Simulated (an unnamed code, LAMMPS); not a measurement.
**What do other settings change for liquid Na2CO3 at 1140 K (108 atoms)?**

Density of this cell: 1.97 g/cm³. The cell holds 108 atoms: 18 C, 54 O and 36 Na. Cell: a = 11.716 Å, b = 11.716 Å, c = 11.716 Å, α = 90.0°, β = 90.0°, γ = 90.0°. 36 Na+, 18 CO3 2- placed at random, at 1.97 g/cm³; overlaps pushed apart, then 10 ps at 1540 K with harmonic planar carbonate ions with charges +1 on C and -1 on O; Joung-Cheatham ions (J. Phys. Chem. B 112, 9020 (2008)); charges of ions scaled by 0.8. Snapshot after 20 ps at 1140 K and fixed volume.

Geometry: as in the input.

Reference run: Kohn-Sham DFT, PBE, PAW (set soft_2), plane waves (unnamed code), cutoff 420 eV, Γ point, fixed occupations.

| Quantity | Value |
| --- | --- |
| r.m.s. force component | 2.835 eV/Å |
| pressure | 6.32 GPa |
| gap (highest filled to lowest empty level) | 1.358 eV |
| SCF cycles | 10 |
| time | 3.8 s on 1 × NVIDIA H100 80GB HBM3 with 6 threads of AMD EPYC 7R13 (Zen 3), shared host |

Q: Estimate how much each variant changes the results, and its time and memory.
- functional HSE06
- functional r2SCAN (500 eV)
- functional LDA
- functional PBE0
- functional PBEsol
- functional B3LYP

Each row is set against the plane-wave reference (Kohn-Sham DFT, PBE, PAW (set soft_2), plane waves; r.m.s. force component 2.84 eV/Å). Times are for 1 × NVIDIA H100 80GB HBM3 with 6 threads of AMD EPYC 7R13 (Zen 3), shared host. The reference's time includes grids, which some other runs skip.

| run | Δ force, r.m.s. (meV/Å) | share of r.m.s. force (%) | Δ pressure (GPa) | Δ gap (eV) | cycles | time | host memory (GiB) | planned on the GPU (GiB) |
| --- | --- | --- | --- | --- | --- | --- | --- | --- |
| reference | - | - | - | - | 10 | 3.8 s | 1.2 | 4.7 |
| functional HSE06 | 423 | 14.9 | -2.99 | 1.60 | 19 | 47 s | 4.4 | 5.3 |
| functional r2SCAN (500 eV) | 225 | 7.95 | -2.63 | 0.540 | 11 | 4.4 s | 1.5 | 5.5 |
| functional LDA | 324 | 11.4 | -4.75 | -0.151 | 11 | 3.4 s | 1.1 | 4.7 |
| functional PBE0 | 425 | 15.0 | -3.03 | 2.37 | 21 | 41 s | 4.4 | 5.3 |
| functional PBEsol | 119 | 4.19 | -1.66 | 0.016 | 11 | 3.3 s | 1.2 | 4.7 |
| functional B3LYP | 323 | 11.4 | -2.10 | 1.89 | 18 | 43 s | 4.4 | 5.3 |

Among the changes of functional, dispersion, potentials or spin set against this reference, functional PBE0 moves the forces most, by 425 meV/Å r.m.s. (15 %). The gap changes by +1.60 eV with HSE06. 

[Hosts, paths, dates, database ids (printed as entryN), source tags and the programs' standing remarks are cut or masked in the printed files.]
